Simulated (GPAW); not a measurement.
# Quasiparticle gap of MoSeS (2H monolayer (Janus)) in GPAW

Aim: the G0W0 gap of MoSeS (2H monolayer (Janus)) on PBE, step by step.

Program: GPAW 26.7.0. Level of theory: PBE and many-body steps on it, plane waves. Results are calculated unless marked as measured.

**Experimental background.**

- Gap 1.755 eV: optical gap, A-exciton transition energy from PL; photoluminescence; 77 K; monolayer (exfoliated MoSe2 monolayer thermally sulfurized at 800 C) on SiO2/Si (“Lifetime of Excitons in Janus Monolayer MoSSe Prepared from Exfoliated MoSe2”, 2021, arxiv:2112.11211).

### Step 1. Set-up

The cell holds 3 atoms: 1 Mo, 1 S and 1 Se. Cell: a = 3.572 Å, b = 3.572 Å, c = 14.500 Å, α = 90.0°, β = 90.0°, γ = 120.0°. Vacuum lies along c.

As a file:

```
Mo S Se
1.0
     3.57194    0.00000    0.00000
    -1.78597    3.09339    0.00000
     0.00000    0.00000   14.50000
Mo S Se
1 1 1
Cartesian
  0.0000 2.0623 7.2500
  1.7860 1.0311 8.9938
  1.7860 1.0311 5.5062
```

The start is a generated structure, not a measured one.

### Step 2. Relaxation

This step: GPAW 26.7.0; DFT, PBE, plane waves, PAW.

Gaps follow bond lengths, so the structure is brought to rest first.

Input file run.py:

```python
import json
import numpy as np
from gpaw.mpi import world
from ase import Atoms
from ase.constraints import FixSymmetry
from ase.filters import FrechetCellFilter
from ase.optimize import BFGS
from gpaw import GPAW, PW, FermiDirac

atoms = Atoms(['Mo', 'S', 'Se'],
    cell=[[3.5719365950, 0.0000000000, 0.0000000000],
      [-1.7859682975, 3.0933878320, 0.0000000000],
      [0.0000000000, 0.0000000000, 14.5000000000]],
    scaled_positions=[[0.3333333333, 0.6666666667, 0.5000000000],
      [0.6666666667, 0.3333333333, 0.6202606945],
      [0.6666666667, 0.3333333333, 0.3797393055]],
    pbc=(True, True, False))
atoms.set_constraint(FixSymmetry(atoms))
atoms.calc = GPAW(mode=PW(550),
    xc='PBE',
    kpts={'size': (9, 9, 1), 'gamma': True},
    occupations=FermiDirac(0.02),
    convergence={'density': 1e-5},
    txt='relax.txt')
steps = []
opt = BFGS(FrechetCellFilter(atoms, mask=[1, 1, 0, 0, 0, 1]), logfile='bfgs.log')
opt.attach(lambda: steps.append([atoms.get_potential_energy(), atoms.cell[:], atoms.positions.copy(), atoms.get_forces()]))
converged = opt.run(fmax=0.03, steps=50)
res = {'converged': bool(converged), 'steps': steps, 'cell': atoms.cell[:], 'frac': atoms.get_scaled_positions()}

if world.rank == 0:
    with open('result.json', 'w') as f:
        json.dump(res, f, default=lambda x: x.tolist())
```

On the command line:

```bash
$ mpirun -n 8 gpaw python run.py
```

Numbers of over 12 decimals in the logs are rounded to 6 here.

Output:

```text
Step     Time          Energy          fmax
BFGS:    0       -19.820236        3.145369
BFGS:    1       -20.242308        2.663800
BFGS:    2       -21.071131        1.770547
[...]
BFGS:    7       -21.182749        0.104617
BFGS:    8       -21.183157        0.020717
```

Wall time 63 s (8 MPI ranks of Intel Xeon Platinum 8375C at 2.90GHz (Ice Lake), shared host); peak memory 1.8 GiB.

Step by step:

| step | energy less that of the first step (eV) | largest force (eV/Å) |
| --- | --- | --- |
| 1 | 0.0000 | 3.1454 |
| 2 | -0.4221 | 2.6638 |
| 3 | -1.2509 | 1.7705 |
| 4 | -1.3065 | 0.2536 |
| 5 | -1.3249 | 0.3271 |
| 6 | -1.3473 | 0.5382 |
| 7 | -1.3555 | 0.4396 |
| 8 | -1.3625 | 0.1046 |
| 9 | -1.3629 | 0.0207 |

The atoms that moved most (Å):

| atom | dx | dy | dz | length |
| --- | --- | --- | --- | --- |
| S2 | 0.000 | 0.000 | -0.156 | 0.156 |
| Se3 | 0.000 | 0.000 | 0.098 | 0.098 |
| Mo1 | 0.000 | 0.000 | 0.058 | 0.058 |

The relaxed structure:

```cif
data_structure
_symmetry_space_group_name_H-M 'P 1'
_symmetry_Int_Tables_number 1
_cell_length_a 3.2493
_cell_length_b 3.2493
_cell_length_c 14.5000
_cell_angle_alpha 90.000
_cell_angle_beta 90.000
_cell_angle_gamma 120.000
_cell_volume 132.58
loop_
_atom_site_label
_atom_site_type_symbol
_atom_site_fract_x
_atom_site_fract_y
_atom_site_fract_z
_atom_site_occupancy
Mo1 Mo 0.33333 0.66667 0.50401 1
S2 S 0.66667 0.33333 0.60949 1
Se3 Se 0.66667 0.33333 0.38650 1
```

### Step 3. Ground state

The ground-state density comes first.

Input file run.py:

```python
import json
import numpy as np
from gpaw.mpi import world
from ase import Atoms
from gpaw import GPAW, PW, FermiDirac

atoms = Atoms(['Mo', 'S', 'Se'],
    cell=[[3.2492817041, 0.0000000000, 0.0000000000],
      [-1.6246408521, 2.8139604998, 0.0000000000],
      [0.0000000000, 0.0000000000, 14.5000000000]],
    scaled_positions=[[0.3333333333, 0.6666666667, 0.5040108252],
      [0.6666666667, 0.3333333333, 0.6094897513],
      [0.6666666667, 0.3333333333, 0.3864974468]],
    pbc=(True, True, False))
calc = GPAW(mode=PW(450),
    xc='PBE',
    kpts={'size': (12, 12, 1), 'gamma': True},
    occupations=FermiDirac(0.001),
    nbands=-7,
    convergence={'density': 1e-6, 'bands': -3},
    maxiter=100,
    txt='gs.txt')
atoms.calc = calc
res = {'energy': atoms.get_potential_energy()}
kpts = calc.get_ibz_k_points()
res['kpts'] = kpts
res['eigenvalues'] = [calc.get_eigenvalues(kpt=k) for k in range(len(kpts))]
res['n_electrons'] = calc.get_number_of_electrons()
calc.write('gs.gpw')

if world.rank == 0:
    with open('result.json', 'w') as f:
        json.dump(res, f, default=lambda x: x.tolist())
```

On the command line:

```bash
$ mpirun -n 8 gpaw python run.py
```

Output:

```text
__  _  _
 | _ |_)|_||  |
 |__||  | ||/\| - 26.7.0

Input parameters:
  mode=PW(ecut=450.000000),
  convergence={'density': 1e-06, 'bands': -3},
  kpts=MonkhorstPack(size=(12, 12, 1), gamma=True),
  maxiter=100,
  nbands=-7,
  occupations=Occupations(name='fermi-dirac', width=0.001, fixmagmom=False),
  xc=XC(name='PBE')
  [... matrices ...]
Diagonalizing LCAO Hamiltonian
Converting LCAO to pw mode

           S

        Mo

           Se

Atoms  # Å, Bohr magnetons
|   | symbol |         x |        y |        z |    initial magnetic moments |
| 0 |     Mo | -0.000000 | 1.875974 | 7.308157 | ( 0.0000,  0.0000,  0.0000) |
| 1 |      S |  1.624641 | 0.937987 | 8.837601 | ( 0.0000,  0.0000,  0.0000) |
| 2 |     Se |  1.624641 | 0.937987 | 5.604213 | ( 0.0000,  0.0000,  0.0000) |

Unit cell  # Å
| periodic |         x |        y |         z |   lengths |     angles |
|      yes |  3.249282 | 0.000000 |  0.000000 |  3.249282 |  90.000000 |
|      yes | -1.624641 | 2.813960 |  0.000000 |  3.249282 |  90.000000 |
|       no |  0.000000 | 0.000000 | 14.500000 | 14.500000 | 120.000000 |

Number of symmetries: 6
Symmetry operations  # r_c * U_cc + t_c -> r_c
|   | kind |            matrix            |
| 0 |  σ   |  1, 1, 0,  0,-1, 0,  0, 0, 1 |
| 1 |  E   |  1, 0, 0,  0, 1, 0,  0, 0, 1 |
| 2 |  C3  |  0, 1, 0, -1,-1, 0,  0, 0, 1 |
| 3 |  σ   |  0,-1, 0, -1, 0, 0,  0, 0, 1 |
| 4 |  σ   | -1, 0, 0,  1, 1, 0,  0, 0, 1 |
| 5 |  C3  | -1,-1, 0,  1, 0, 0,  0, 0, 1 |

BZ-sampling:
  Number of BZ points: 144
  Number of IBZ points: 19

  Monkhorst-Pack size: [12, 12, 1]
  Monkhorst-Pack shift: [0.041667, 0.041667, 0.0]

K-points  # in reciprocal-cell coordinates
|     |                                coordinates |     weight |
|   0 | ( -0.00000000,  -0.00000000,   0.00000000) | 0.00694444 |
|   1 | (  0.08333333,  -0.00000000,   0.00000000) | 0.04166667 |
|   2 | (  0.16666667,  -0.08333333,   0.00000000) | 0.04166667 |
|   3 | (  0.16666667,  -0.00000000,   0.00000000) | 0.04166667 |
|   4 | (  0.25000000,  -0.08333333,   0.00000000) | 0.08333333 |
|   5 | (  0.25000000,  -0.00000000,   0.00000000) | 0.04166667 |
|   6 | (  0.33333333,  -0.16666667,   0.00000000) | 0.04166667 |
|   7 | (  0.33333333,  -0.08333333,   0.00000000) | 0.08333333 |
|   8 | (  0.33333333,  -0.00000000,   0.00000000) | 0.04166667 |
|   9 | (  0.33333333,   0.33333333,   0.00000000) | 0.01388889 |
| ... |                                            |            |
|  18 | (  0.50000000,   0.50000000,   0.00000000) | 0.02083333 |

Plane wave coefficients: 2907
Cutoff: 450.000000 eV

Spin-components: 1 (collinear spins)
Bands:           20
Projectors:      16
Spin-degeneracy: 2
Datatype:        complex128

  Storage: CPU
  Wave functions: 17_674_560 bytes (2_209_320 per core)
  Projectors: 24_744_384 bytes (3_093_048 per core)
  [... matrices ...]
Parallelization:
  kpt:    4
  domain: 2
  band:   1

Density:
  Valence electrons: 26.0
  Components: 1
  Grid points: [16 16 72]
  Charge: 0.0  # |e|

Potential:
  Grid points: [16 16 72]

species:
  Mo:
    name:    Molybdenum
    Z:       42.0
    valence: 14
    core:    28
    charge:  0.0  # [|e|]
    compensation charges:
      type: gauss
      rc: 0.38  # [Å]
      lmax: 2
    cutoffs:
      filter: 2.16  # [Å]
      core: 1.42  # [Å]
    projectors
    | kind |    occ | energy [eV] | rcut [Å] |
    |   4s |  2.000 |     -64.307 |    1.238 |
    |   5s |  1.000 |      -4.084 |    1.238 |
    |   4p |  6.000 |     -38.491 |    1.296 |
    |   5p |  0.000 |      -1.044 |    1.296 |
    |   4d |  5.000 |      -3.754 |    1.296 |
    |    d |        |      23.458 |    1.296 |

    Using partial waves for Mo as LCAO basis

  S:
    name:    Sulfur
    Z:       16.0
    valence: 6
    core:    10
    charge:  0.0  # [|e|]
    compensation charges:
      type: gauss
      rc: 0.24  # [Å]
      lmax: 2
    cutoffs:
      filter: 1.77  # [Å]
      core: 1.66  # [Å]
    projectors
    | kind |    occ | energy [eV] | rcut [Å] |
    |   3s |  2.000 |     -17.254 |    0.974 |
    |   3p |  4.000 |      -7.008 |    0.979 |
    |    s |        |       9.957 |    0.974 |
    |    p |        |      20.203 |    0.979 |
    |    d |        |       0.000 |    0.900 |

    Using partial waves for S as LCAO basis

  Se:
    name:    Selenium
    Z:       34.0
    valence: 6
    core:    28
    charge:  0.0  # [|e|]
    compensation charges:
      type: gauss
      rc: 0.27  # [Å]
      lmax: 2
    cutoffs:
      filter: 1.77  # [Å]
      core: 2.67  # [Å]
    projectors
    | kind |    occ | energy [eV] | rcut [Å] |
    |   4s |  2.000 |     -17.277 |    0.847 |
    |   4p |  4.000 |      -6.512 |    1.005 |
    |    s |        |       9.935 |    0.847 |
    |    p |        |      20.699 |    1.005 |
    |    d |        |       0.000 |    0.847 |

    Using partial waves for Se as LCAO basis

Reference energy: -187095.224660  # eV

eigensolver:
  PPCG
  Converge bands: -3
  niter=2

density mixing:
  MSR1-Mixer
  Pratt-step length: 0.05
  Maximum mixing coefficient: 0.75
  Old densities: 10
  SVD Regularization: 0.005
  Good broyden scale: 1.0
  Trust region scale: 1.0
  Backstep threshold: 4.0
  History deletion threshold: 6.0
  Fourier metric: weight=20.0, sigma=0.015

occupation numbers:
  Fermi-Dirac:
    width: 0.0010  # eV

poisson solver:
  ecut: 3600.000000  # eV

xc functional:
  name: PBE with 2 nearest neighbor stencil

Initialization done in: 2.936 s

convergence criteria:
- Maximum integral of absolute [dens]ity change: 1e-06 electrons / valence electron
- Maximum [total energy] change in last 3 cyles: 0.0005 eV / valence electron
- Maximum integral of absolute [eigenst]ate change: 4e-08 eV^2 / valence electron
maximum number of iterations: 100

SCF iterations
|iter     |     time |      energy | eigst |  dens |
|iter:   1|  |  -22.613375 | +0.65 |       |
|iter:   2|  |  -22.125010 | -1.05 | -0.99 |
|iter:   3|  |  -21.209625 | -0.79 | -1.06 |
|iter:   4|  |  -21.250561 | -1.20 | -1.48 |
|iter:   5|  |  -21.172647 | -1.22 | -1.66 |
|iter:   6|  |  -21.169429 | -2.36 | -1.89 |
|iter:   7|  |  -21.167169c| -3.07 | -2.33 |
|iter:   8|  |  -21.167134c| -4.23 | -2.96 |
|iter:   9|  |  -21.167131c| -5.35 | -3.45 |
|iter:  10|  |  -21.167131c| -6.43 | -4.16 |
|iter:  11|  |  -21.167131c| -7.28 | -4.73 |
|iter:  12|  |  -21.167131c| -7.85c| -5.48 |
|iter:  13|  |  -21.167131c| -8.15c| -6.07c|

Converged in 13 steps
SCF loop duration: 6.054 s (0.466 s/step)
Energy contributions relative to reference atoms: (reference = -187095.224660)
  [... matrices ...]
Energy contributions:
  Kinetic:           0.311147
  Coulomb:          -6.328122
  Zero:             -0.271634
  External:          0.000000
  Xc:              -14.878521
  Entropy:          -0.000000
  Spinorbit:         0.000000
  ----------------------------
  Free energy:     -21.167131
  Extrapolated:    -21.167131

dipole moment: (1.028754, -0.593937, -0.060347)  # |e|*Ang

Fermi level: 1.530
Eigenvalues  # (at kpt = [-0.000, -0.000, 0.000])
| band index |      eig [eV] | occ [0-2] |
|          0 |       -60.783 |     2.000 |
|        ... |               |           |
|          5 |       -12.799 |     2.000 |
|          6 |        -5.323 |     2.000 |
|          7 |        -2.330 |     2.000 |
|          8 |        -2.330 |     2.000 |
|          9 |        -1.783 |     2.000 |
|         10 |        -1.078 |     2.000 |
|         11 |        -1.078 |     2.000 |
|         12 |         0.087 |     2.000 |
|         13 |         2.894 |     0.000 |
|         14 |         2.894 |     0.000 |
|         15 |         3.225 |     0.000 |
|         16 |         3.225 |     0.000 |
|         17 |         4.943 |     0.000 |
|         18 |         5.807 |     0.000 |
|         19 |         6.187 |     0.000 |

Gap: 1.556 eV
Transition (v -> c):
  (s=0, k=9, n=12, [0.33, 0.33, 0.00]) -> (s=0, k=9, n=13, [0.33, 0.33, 0.00])
No difference between direct/indirect transitions
vacuum-level: 5.745  # V
# Writing to gs.gpw (mode='')
  [... matrices ...]
```

The job ended after 12 s (8 MPI ranks; peak memory 1.3 GiB; 90 s of CPU time).

This step gave:

- total energy: -21.17 eV
- gap: 1.556 eV
- k of the valence top: 0.3333, 0.3333, 0
- k of the conduction bottom: 0.3333, 0.3333, 0
- least direct gap: 1.556 eV

The gap is direct, at (0.333, 0.333, 0.000).

### Step 4. Empty states on the mesh, 9×9×1 mesh, 225 bands

The sums over transitions need many empty states on a uniform mesh; this step solves for them.

Input file run.py:

```python
import json
import numpy as np
from gpaw.mpi import world
from gpaw import GPAW

calc = GPAW('gs.gpw').fixed_density(kpts={'size': (9, 9, 1), 'gamma': True},
    parallel={'domain': 1, 'band': 1},
    txt='nscf.txt')
calc.diagonalize_full_hamiltonian(nbands=225)
calc.write('full.gpw', mode='all')
res = {}
kpts = calc.get_ibz_k_points()
res['kpts'] = kpts
res['eigenvalues'] = [calc.get_eigenvalues(kpt=k) for k in range(len(kpts))]
res['n_electrons'] = calc.get_number_of_electrons()

if world.rank == 0:
    with open('result.json', 'w') as f:
        json.dump(res, f, default=lambda x: x.tolist())
```

On the command line:

```bash
$ mpirun -n 8 gpaw python run.py
```

Output:

```text
Diagonalizing LCAO Hamiltonian
Converting LCAO to pw mode
convergence criteria:
- Maximum integral of absolute [eigenst]ate change: 4e-08 eV^2 / valence electron
maximum number of iterations: 100

SCF iterations
|iter     |     time |      energy | eigst |  dens |
|iter:   1|  |             | +0.50 |       |
|iter:   2|  |             | -0.96 |       |
|iter:   3|  |             | -2.03 |       |
[...]
|iter:   8|  |             | -6.50 |       |
|iter:   9|  |             | -7.27 |       |
|iter:  10|  |             | -7.77c|       |
SCF steps: 10
  __  _  _
 | _ |_)|_||  |
 |__||  | ||/\| - 26.7.0

Input parameters:
  mode=PW(ecut=450.000000),
  convergence={'density': 1e-06, 'bands': -3},
  gpts=array([16, 16, 72]),
  kpts=MonkhorstPack(size=(9, 9, 1), gamma=True),
  maxiter=100,
  nbands=20,
  occupations=Occupations(name='fermi-dirac', width=0.001, fixmagmom=False),
  parallel={'domain': 1, 'band': 1},
  xc=XC(name='PBE')
Matrix size: 2907x2907
# Writing to full.gpw (mode='all')
  [... matrices ...]

timing:  # [seconds]
  Total: 45.986  # ━━━━━━━━━━━━━━━━━━━━━━━━━━━━━━━━━━━━━━━━━━━━━━━━━━━━━━━━━━
```

Elapsed: 53 s, on 8 MPI ranks; peak memory 5.5 GiB; 7 min of CPU time.

This step gave:

```yaml
gap: 1.556 eV
k_of_the_valence_top: 0.3333, 0.3333, 0
k_of_the_conduction_bottom: 0.3333, 0.3333, 0
least_direct_gap: 1.556 eV
k_points_computed: 12
lowest_point_of_the_top_converged_band_above_the_valence_top: 76.1701 eV
```

On this mesh the gap is 1.556 eV.

(Part 1 of 2 ends here.)

[Paths, hosts, dates, memory and timing lines, banners, echoed tables and standing remarks are left out of the program output.]

[Logs are printed without paths, hosts, clocks, repeated set-up lines and the standing remarks that a program may print on its own settings, such as how far it seeks lower states.]

[Runs of the session that timed out or met a known fault of the program may be left out.]

[Hosts, paths, dates, database ids (printed as entryN), source tags and the programs' standing remarks are cut or masked in the printed files.]
